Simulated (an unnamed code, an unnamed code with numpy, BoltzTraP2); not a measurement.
# How the level of theory moves the band edges of CdSe, part 2 of 2

Wanted: gap, extrema and masses of CdSe under several levels of theory at one cell. The cell was relaxed beforehand at this level; its volume lies 6.3 % under that of the starting entry.

unnamed code; DFT LDA, scalar-relativistic, plane waves, PAW (the session's first sound run).

So far, gap on the ground-state mesh (eV): step 2 (tighter thresholds, LDA) 0.405; step 4 (self-consistent run, PBE with spin–orbit coupling, PBE spin-orbit) 0.566; step 5 (effective masses, PBE with spin–orbit coupling, PBE spin-orbit) 0.566; step 6 (ground state, r2SCAN) 1.18; step 7 (curvature at the band edges, r2SCAN) 1.18.

## Step 8: Ground state, PBE

The same cell under PBE, with the cutoff that its files recommend.

This step: DFT PBE, scalar-relativistic, plane waves, norm-conserving pseudopotentials (unnamed code).

The input, input.yaml:

```yaml
crystal:
  lattice:
    - [0.0, 3.0039009123, 3.0039009123]
    - [3.0039009123, 0.0, 3.0039009123]
    - [3.0039009123, 3.0039009123, 0.0]
  atoms:
    - { symbol: Cd, position: [0.0, 0.0, 0.0] }
    - { symbol: Se, position: [0.25, 0.25, 0.25] }
kpoints:
  mp_grid: { grid: [10, 10, 10] }
hamiltonian:
  xc: pbe
  pseudopotentials: { kind: nc }
scf:
  occupations: { method: gaussian, width: 0.01 }
output:
  forces: true
  stress: true
  eigenvalues: true
  populations: true
```

Launch:

```bash
$ dft run input.yaml --threads 2 --pin off --max-ram 5120MiB --backend cpu --events-out ev --progress --plain --runs-dir out
```

Numbers of over 12 decimals in the logs are rounded to 6 here.

What it wrote:

```text
[...]
Crystal: 2 atoms, lattice volume = 54.211 Å³
Basis set: ecut = 1170.089609 eV, 4957 PW (Γ), exchange–correlation on 96×96×96 points (8 copies of the dense FFT grid, shifted against one another)
Bands: 22, of which v1, the nominal top of the filled ones, is band 18 counted from 1 (17 counted from 0)
Symmetry: 24 space group operations
[...]
k-point 1: bands = [... 14 lower, 0.6903, 7.4095, 8.2473, 8.2473, 9.7999, 14.1257, 14.4284, 14.4284]
  k-point 2: bands = [... 14 lower, 0.6907, 6.1796, 8.0303, 8.0303, 10.5193, 14.1270, 14.7191, 14.7191]
  k-point 46: bands = [... 14 lower, 1.2155, 4.1708, 6.0032, 6.0077, 13.1258, 13.3439, 15.4042, 16.1491]
--- Löwdin populations: 2 sites ---
  site symbol       q [e]
     0     Cd     18.7683
     1     Se     17.0412
  spilling = 0.005292 (of n_electrons = 36.000000)
[key lines of the parts left out:]
SCF converged after 7 iterations
Free energy (F): -8067.395240 eV
Fermi energy:    8.677944 eV
P = ⅓ Tr σ = 5.1445 GPa (51.445 kbar)
```

Run time: 8.3 s. Hardware: 2 threads of Arm Neoverse V2, shared host; peak memory 0.41 GiB; 16 s of CPU time.

This step gave:

```yaml
free_energy: -8067.3952 eV
pressure: 5.145 GPa
energy_per_atom: -4033.6976 eV
gap_on_the_ground_state_mesh: 0.6838 eV
direct_gap_on_the_ground_state_mesh: 0.6838 eV
```

Against step 6 (now PBE norm-conserving and cutoff 1170.09 eV), the gap on the ground-state mesh goes from 1.18 to 0.684 eV and the pressure goes from 3.69 GPa to 5.14 GPa.

## Step 9: Curvature at the band edges, PBE

Against step 7, at the same geometry, the functional, the potentials and the cutoff change.

input.yaml, the sections that differ from step 8:

```yaml
scf:
  occupations: { method: gaussian, width: 0.01 }
  n_extra_bands: 8
output:
  eigenvalues: true
  eigenstates:
    kpoints:
      - [0.0, 0.0, 0.0]
      - [0.0, 0.003824685, 0.003824685]
      - [0.003824685, 0.0, 0.003824685]
      - [0.003824685, 0.003824685, 0.0]
      - [0.002704461, 0.002704461, 0.005408922]
      - [-0.002704461, 0.002704461, 0.0]
      - [0.002704461, 0.005408922, 0.002704461]
      - [-0.002704461, 0.0, 0.002704461]
      [... 98 more points cut here ...]
checkpoint:
  read: start.run
  write: ck
  compress: false
  write_wavefunctions: false
  write_every: 100000
# crystal, kpoints, hamiltonian: as in step 8
```

Total energies from different potential files don't compare.

What it wrote:

```text
[...]
Crystal: 2 atoms, lattice volume = 54.211 Å³
Basis set: ecut = 1170.089609 eV, 4957 PW (Γ)
Bands: 26, of which v1, the nominal top of the filled ones, is band 18 counted from 1 (17 counted from 0)
Symmetry: 24 space group operations
[...]
k-points: 47 of 1000 (time reversal used)
[...]
--- Band table (eV; the first three rows and the last of 47) ---
  k-point 0: bands = [... 14 lower, 0.6912, 8.3360, 8.3360, 8.3360, 9.0199, 14.2855, 14.2855, 14.2855, ... 4 higher]
  k-point 1: bands = [... 14 lower, 0.6903, 7.4096, 8.2473, 8.2473, 9.7999, 14.1257, 14.4284, 14.4284, ... 4 higher]
  k-point 2: bands = [... 14 lower, 0.6908, 6.1796, 8.0303, 8.0303, 10.5194, 14.1270, 14.7191, 14.7191, ... 4 higher]
  k-point 46: bands = [... 14 lower, 1.2155, 4.1708, 6.0032, 6.0077, 13.1259, 13.3439, 15.4043, 16.1492, ... 4 higher]
[key lines of the parts left out:]
SCF converged after 2 iterations
Free energy (F): -8067.395241 eV
Fermi energy:    8.677984 eV
```

Elapsed: 25 s, on 2 threads; peak memory 0.53 GiB.

Numbers from this step:

- gap: 0.6839 eV
- gap on the ground-state mesh: 0.6839 eV
- direct gap on the ground-state mesh: 0.6839 eV
- least direct gap at the extrema: 0.6839 eV

Principal masses from central differences at 0.008 and 0.03 1/Å; none where several bands meet, where no mass tensor could be fitted or where the gap at the point is too small for a parabola. Band extrema:

```
      band  point  k1  k2  k3  valleys in the zone  degeneracy  E - E_VBM (eV)  direct gap there (eV)  m1 (m_e)  m2 (m_e)  m3 (m_e)  DOS mass of one valley (m_e)  conductivity mass (m_e)  non-parabolicity (1/eV)
conduction      Γ   0   0   0                    1           1          0.6839                 0.6839    0.0654    0.0654    0.0654                        0.0654                   0.0654                      1.4
   valence      Γ   0   0   0                    1           3               0                 0.6839         -         -         -                             -                        -                        -
```

The gap goes from 0.40 eV at the first level to 0.68 eV.

## Step 10: The levels side by side

This step: a comparison of the levels above (unnamed code with numpy post-processing).

Conductivity masses. Electrons: from the curvature at the edge. Holes: thermal values at 300 K, over all valleys and branches. CPU times add up the ground-state, band and mass runs of each level on shared hosts; where the first level's ground state is a relaxation, they do not compare like with like.

| level | gap (eV) | VBM | CBM | electron conductivity mass (mₑ) | hole conductivity mass (mₑ) | CPU (s) |
| --- | --- | --- | --- | --- | --- | --- |
| LDA, PAW | 0.405 | Γ | Γ | 0.0403 | 0.679 | 42 |
| PBE, spin-orbit coupling, PAW | 0.566 | Γ | Γ | 0.0621 | 0.723 | 177 |
| r2SCAN, PAW | 1.177 | Γ | Γ | 0.0998 | 0.727 | 68 |
| PBE, norm-conserving pseudopotentials | 0.684 | Γ | Γ | 0.0654 | 0.698 | 173 |

## Step 11: Summary of results

```yaml
lda_paw: gap 0.40 eV, Γ to Γ, electron conductivity mass 0.0403 mₑ
pbe_spin_orbit_coupling_paw: gap 0.57 eV, Γ to Γ, electron conductivity mass 0.0621 mₑ
r2scan_paw: gap 1.18 eV, Γ to Γ, electron conductivity mass 0.0998 mₑ
pbe_norm_conserving_pseudopotentials: gap 0.68 eV, Γ to Γ, electron conductivity mass 0.0654 mₑ
```

What this shows: The electron mass follows the gap, from 0.040 to 0.100 mₑ, so it needs a level that gets the gap right. At the common cell the levels leave pressures from 0.0 to 5.1 GPa; each relaxed on its own would give another gap. Spin–orbit coupling changes the gap by -0.12 eV. The widest gap comes from a level without spin–orbit coupling, which acts on the edges that have heavy-atom p or d character. Every level here is semilocal, and such functionals tend to give gaps that are too small, so their spread is no measure of the error. All levels share one cell, so the differences come from the level of theory, with the cutoffs and files that go with it.

[Launcher and loader lines and one remark on files are left out of these logs.]

[Logs are printed without paths, hosts, clocks, repeated set-up lines and the standing remarks that a program may print on its own settings, such as how far it seeks lower states.]

[Hosts, paths, dates, database ids (printed as entryN), source tags and the programs' standing remarks are cut or masked in the printed files.]
